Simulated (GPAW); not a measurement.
**Cost against accuracy in the optics of PbS (Galena)**

How far do the settings move the optical read-outs of PbS (Galena)? The cell comes from an older database entry, whose edges can differ from later determinations, mostly by under a per cent.

Program: GPAW 26.7.0. Level of theory: DFT, PBE, plane-wave PAW (GPAW data sets), scalar-relativistic, RPA, optical limit. Results are calculated unless marked as measured.

Most raw output is cut from this account.

The database entry behind the starting cell differs from later determinations by our own check (about 0.1 % short), so it need not match the best structure at ambient conditions.

### 1. Starting point

The structure is cubic, space group Fm-3m (No. 225). The conventional cell has a = 5.931 Å, b = 5.931 Å, c = 5.931 Å, α = 90.00°, β = 90.00°, γ = 90.00°. Nearest to Pb lie 6 S at 2.97 Å. Nearest to S lie 6 Pb at 2.97 Å. Farther neighbours and most contacts between anions are not listed.

Structure file:

```cif
data_structure
_symmetry_space_group_name_H-M 'P 1'
_symmetry_Int_Tables_number 1
_cell_length_a 4.1942
_cell_length_b 4.1942
_cell_length_c 4.1942
_cell_angle_alpha 60.000
_cell_angle_beta 60.000
_cell_angle_gamma 60.000
_cell_volume 52.17
loop_
_atom_site_label
_atom_site_type_symbol
_atom_site_fract_x
_atom_site_fract_y
_atom_site_fract_z
_atom_site_occupancy
Pb1 Pb 0.00000 0.00000 0.00000 1
S2 S 0.50000 0.50000 0.50000 1
```

### 2. Spectrum

The spectrum is a sum over vertical transitions between filled and empty bands at the fixed density, so many empty bands are needed.

Contents of df.py:

```python
from gpaw.response.df import DielectricFunction

df = DielectricFunction('full.gpw', frequencies={'type': 'nonlinear', 'domega0': 0.03, 'omega2': 8},
                        ecut=50,
                        eta=0.15,
                        nbands=36,
                        eshift=0.4,
                        txt='df.txt')
for direction in ['x']:
    df.get_dielectric_function(xc='RPA', direction=direction, filename=f'df_{direction}.csv')
```

Started as:

```bash
$ OMP_NUM_THREADS=1 python df.py
```

Elapsed: 12 s, on 1 thread of Arm Neoverse V1, shared host; peak memory 0.28 GiB.

Numbers from this step:

```
electronic dielectric constant ε∞, mean over x, y and z (by symmetry where fewer were run) : 16.26
main peak of Im epsilon, first axis                                                        : 3.162 eV
```

The Im ε, E ∥ x has structure finer than the step of the table below, so its rows give means over 0.5 eV, whole bins alone (the curve runs from 0 to 14.0 eV). Peaks (eV: height): 0.72: 6.37, 3.18: 32.0, 4.29: 20.3.

Values under the direct gap are tails of Lorentzian lines. Table of Im ε, E ∥ x by photon energy; means over each step:

photon energy (eV), Im ε, E ∥ x and a bar:
```
      0.5        2.9 ##
      1.0        2.6 ##
      1.5        3.7 ###
      2.0        6.4 ######
      2.5       12.4 ##############
      3.0       25.6 ##############################
      3.5       21.6 #########################
      4.0       15.9 ##################
      4.5       13.9 ################
      5.0        5.9 ######
      5.5        5.0 #####
      6.0        4.1 ####
      6.5        3.0 ##
      7.0        2.5 ##
      7.5        2.6 ##
      8.0        2.3 #
      8.5        2.0 #
      9.0        2.4 ##
      9.5        2.1 #
     10.0        1.9 #
     10.5        1.6 
     11.0        1.6 
     11.5        1.4 
     12.0        1.2 
     12.5        1.3 
     13.0        1.3 
     13.5        1.2
```

### 3. Scissors of 0.8 eV

The gap is opened by hand; the transitions move up and the static response falls.

df.py: that of step 2 with these lines changed.

```diff
@@ -6,3 +6,3 @@
                         nbands=36,
-                        eshift=0.4,
+                        eshift=0.8,
                         txt='df.txt')
```

Started as:

```bash
$ OMP_NUM_THREADS=1 python df.py
```

Elapsed: 12 s, on 1 thread; peak memory 0.28 GiB.

This step gave:

| Property | Result |
| --- | --- |
| electronic dielectric constant ε∞, mean over x, y and z (by symmetry where fewer were run) | 14.06 |
| main peak of Im epsilon, first axis | 3.560 eV |

The Im ε has structure finer than the step of the table below, so its rows give means over 0.5 eV, whole bins alone (the curve runs from 0 to 14.0 eV). Peaks (eV: height): base run 0.72: 6.37, 3.18: 32.0, 4.29: 20.3; scissors of 0.8 eV 1.11: 6.52, 3.55: 32.3, 4.70: 20.3.

The runs together. Table of Im ε by photon energy; means over each step:

| photon energy (eV) | base run | scissors of 0.8 eV |
| --- | --- | --- |
| 0.5 | 2.92 | 0.504 |
| 1.0 | 2.58 | 3.88 |
| 1.5 | 3.68 | 2.01 |
| 2.0 | 6.42 | 4.40 |
| 2.5 | 12.4 | 7.32 |
| 3.0 | 25.6 | 14.0 |
| 3.5 | 21.6 | 27.9 |
| 4.0 | 15.9 | 18.8 |
| 4.5 | 13.9 | 17.1 |
| 5.0 | 5.88 | 11.3 |
| 5.5 | 4.99 | 5.44 |
| 6.0 | 4.06 | 4.92 |
| 6.5 | 2.99 | 3.91 |
| 7.0 | 2.51 | 2.82 |
| 7.5 | 2.62 | 2.50 |
| 8.0 | 2.28 | 2.66 |
| 8.5 | 1.96 | 2.16 |
| 9.0 | 2.42 | 2.07 |
| 9.5 | 2.07 | 2.38 |
| 10.0 | 1.91 | 2.03 |
| 10.5 | 1.58 | 1.89 |
| 11.0 | 1.57 | 1.54 |
| 11.5 | 1.38 | 1.52 |
| 12.0 | 1.20 | 1.42 |
| 12.5 | 1.31 | 1.16 |
| 13.0 | 1.31 | 1.35 |
| 13.5 | 1.25 | 1.34 |

ε∞ goes from 16.3 to 14.1 and the main peak goes from 3.16 to 3.56 eV, at about the same cost.

### 4. Scissors of 1.2 eV

A scissors shift moves all empty bands up rigidly, as a cheap stand-in for the quasiparticle correction.

df.py: that of step 3 with these lines changed.

```diff
@@ -6,3 +6,3 @@
                         nbands=36,
-                        eshift=0.8,
+                        eshift=1.2,
                         txt='df.txt')
```

Started as:

```bash
$ OMP_NUM_THREADS=1 python df.py
```

Elapsed: 12 s, on 1 thread; peak memory 0.28 GiB.

Read-outs, printed or worked out from the files:

| Property | Result |
| --- | --- |
| electronic dielectric constant ε∞, mean over x, y and z (by symmetry where fewer were run) | 12.57 |
| main peak of Im epsilon, first axis | 3.962 eV |

The Im ε has structure finer than the step of the table below, so its rows give means over 0.5 eV, whole bins alone (the curve runs from 0 to 14.0 eV). Peaks (eV: height): base run 0.72: 6.37, 3.18: 32.0, 4.29: 20.3; scissors of 1.2 eV 1.52: 6.48, 3.98: 32.1, 5.08: 20.3.

The runs together. The Im ε by photon energy; means over each step:

| photon energy (eV) | base run | scissors of 1.2 eV |
| --- | --- | --- |
| 0.5 | 2.92 | 0.207 |
| 1.0 | 2.58 | 0.821 |
| 1.5 | 3.68 | 4.24 |
| 2.0 | 6.42 | 1.90 |
| 2.5 | 12.4 | 4.97 |
| 3.0 | 25.6 | 8.49 |
| 3.5 | 21.6 | 16.3 |
| 4.0 | 15.9 | 28.7 |
| 4.5 | 13.9 | 16.8 |
| 5.0 | 5.88 | 17.7 |
| 5.5 | 4.99 | 9.05 |
| 6.0 | 4.06 | 5.19 |
| 6.5 | 2.99 | 4.75 |
| 7.0 | 2.51 | 3.74 |
| 7.5 | 2.62 | 2.71 |
| 8.0 | 2.28 | 2.52 |
| 8.5 | 1.96 | 2.64 |
| 9.0 | 2.42 | 2.06 |
| 9.5 | 2.07 | 2.21 |
| 10.0 | 1.91 | 2.30 |
| 10.5 | 1.58 | 2.00 |
| 11.0 | 1.57 | 1.85 |
| 11.5 | 1.38 | 1.55 |
| 12.0 | 1.20 | 1.46 |
| 12.5 | 1.31 | 1.42 |
| 13.0 | 1.31 | 1.17 |
| 13.5 | 1.25 | 1.36 |

ε∞ goes from 16.3 to 12.6 and the main peak goes from 3.16 to 3.96 eV, at about the same cost.

### 5. Scissors of 1.6 eV

df.py: that of step 4 with these lines changed.

```diff
@@ -6,3 +6,3 @@
                         nbands=36,
-                        eshift=1.2,
+                        eshift=1.6,
                         txt='df.txt')
```

Started as:

```bash
$ OMP_NUM_THREADS=1 python df.py
```

Run time: 12 s. Hardware: 1 thread; peak memory 0.28 GiB.

This step gave:

```
electronic dielectric constant ε∞, mean over x, y and z (by symmetry where fewer were run) : 11.45
main peak of Im epsilon, first axis                                                        : 4.363 eV
```

The Im ε has structure finer than the step of the table below, so its rows give means over 0.5 eV, whole bins alone (the curve runs from 0 to 14.0 eV). Peaks (eV: height): base run 0.72: 6.37, 3.18: 32.0, 4.29: 20.3; scissors of 1.6 eV 1.91: 6.58, 4.38: 32.2, 5.51: 20.3.

The runs together. Table of Im ε by photon energy; means over each step:

| photon energy (eV) | base run | scissors of 1.6 eV |
| --- | --- | --- |
| 0.5 | 2.92 | 0.120 |
| 1.0 | 2.58 | 0.320 |
| 1.5 | 3.68 | 1.27 |
| 2.0 | 6.42 | 4.20 |
| 2.5 | 12.4 | 2.20 |
| 3.0 | 25.6 | 5.53 |
| 3.5 | 21.6 | 9.88 |
| 4.0 | 15.9 | 19.1 |
| 4.5 | 13.9 | 27.7 |
| 5.0 | 5.88 | 15.5 |
| 5.5 | 4.99 | 17.4 |
| 6.0 | 4.06 | 7.48 |
| 6.5 | 2.99 | 5.12 |
| 7.0 | 2.51 | 4.52 |
| 7.5 | 2.62 | 3.53 |
| 8.0 | 2.28 | 2.63 |
| 8.5 | 1.96 | 2.56 |
| 9.0 | 2.42 | 2.57 |
| 9.5 | 2.07 | 1.98 |
| 10.0 | 1.91 | 2.36 |
| 10.5 | 1.58 | 2.22 |
| 11.0 | 1.57 | 1.98 |
| 11.5 | 1.38 | 1.79 |
| 12.0 | 1.20 | 1.59 |
| 12.5 | 1.31 | 1.40 |
| 13.0 | 1.31 | 1.38 |
| 13.5 | 1.25 | 1.22 |

ε∞ goes from 16.3 to 11.5 and the main peak goes from 3.16 to 4.36 eV, at about the same cost.

### 6. Scissors of 2 eV

df.py: that of step 5 with these lines changed.

```diff
@@ -6,3 +6,3 @@
                         nbands=36,
-                        eshift=1.6,
+                        eshift=2.0,
                         txt='df.txt')
```

Started as:

```bash
$ OMP_NUM_THREADS=1 python df.py
```

The job ended after 12 s (1 thread; peak memory 0.28 GiB).

Numbers from this step:

```
electronic dielectric constant ε∞, mean over x, y and z (by symmetry where fewer were run) : 10.57
main peak of Im epsilon, first axis                                                        : 4.760 eV
```

The Im ε has structure finer than the step of the table below, so its rows give means over 0.5 eV, whole bins alone (the curve runs from 0 to 14.0 eV). Peaks (eV: height): base run 0.72: 6.37, 3.18: 32.0, 4.29: 20.3; scissors of 2 eV 2.32: 6.54, 4.75: 32.3, 5.87: 20.3.

The runs together. Im ε against photon energy; means over each step:

| photon energy (eV) | base run | scissors of 2 eV |
| --- | --- | --- |
| 0.5 | 2.92 | 0.0797 |
| 1.0 | 2.58 | 0.188 |
| 1.5 | 3.68 | 0.421 |
| 2.0 | 6.42 | 2.07 |
| 2.5 | 12.4 | 3.66 |
| 3.0 | 25.6 | 2.92 |
| 3.5 | 21.6 | 6.03 |
| 4.0 | 15.9 | 11.3 |
| 4.5 | 13.9 | 22.4 |
| 5.0 | 5.88 | 25.1 |
| 5.5 | 4.99 | 15.3 |
| 6.0 | 4.06 | 16.1 |
| 6.5 | 2.99 | 6.58 |
| 7.0 | 2.51 | 5.09 |
| 7.5 | 2.62 | 4.30 |
| 8.0 | 2.28 | 3.29 |
| 8.5 | 1.96 | 2.59 |
| 9.0 | 2.42 | 2.61 |
| 9.5 | 2.07 | 2.47 |
| 10.0 | 1.91 | 1.95 |
| 10.5 | 1.58 | 2.45 |
| 11.0 | 1.57 | 2.16 |
| 11.5 | 1.38 | 1.97 |
| 12.0 | 1.20 | 1.70 |
| 12.5 | 1.31 | 1.62 |
| 13.0 | 1.31 | 1.39 |
| 13.5 | 1.25 | 1.31 |

ε∞ goes from 16.3 to 10.6 and the main peak goes from 3.16 to 4.76 eV, at about the same cost.

### 7. The ladder

Times are for 1 thread of Arm Neoverse V1, shared host. The series side by side:

| no. | run | electronic dielectric constant ε∞, mean over x, y and z (by symmetry where fewer were run) | main peak of Im epsilon, first axis (eV) | time | memory (GiB) |
| --- | --- | --- | --- | --- | --- |
| 1 | scissors | 16.26 | 3.162 | 12 s | 0.28 |
| 2 | scissors of 0.8 eV | 14.06 | 3.560 | 12 s | 0.28 |
| 3 | scissors of 1.2 eV | 12.57 | 3.962 | 12 s | 0.28 |
| 4 | scissors of 1.6 eV | 11.45 | 4.363 | 12 s | 0.28 |
| 5 | scissors of 2 eV | 10.57 | 4.760 | 12 s | 0.28 |

### 8. Outcome

| Item | Value |
| --- | --- |
| electronic dielectric constant ε∞, mean over x, y and z (by symmetry where fewer were run) (RPA) | 16.3 |
| main peak of Im epsilon, first axis | 3.16 eV |

In words: ε∞ moves most in “scissors of 2 eV” (-35 %), “scissors of 1.6 eV” (-30 %) and “scissors of 1.2 eV” (-23 %). Local fields change the static value along x from 17.46 to 16.26 (-7 %). Across the runs of step 7 the electronic dielectric constant ε∞, mean over x, y and z (by symmetry where fewer were run) runs from 10.6 (scissors of 2 eV) to 16.3 (scissors). Excitons and phonon-assisted transitions are missing. Spin-orbit coupling is left out although heavy atoms are present. The sum runs over mesh points, so small or evenly spaced maxima can still be ripples of the mesh.

[Machine, clock and banner lines and Python warnings are left out of the logs.]

[Logs are printed without paths, hosts, clocks, repeated set-up lines and the standing remarks that a program may print on its own settings, such as how far it seeks lower states.]

[Hosts, paths, dates, database ids (printed as entryN), source tags and the programs' standing remarks are cut or masked in the printed files.]
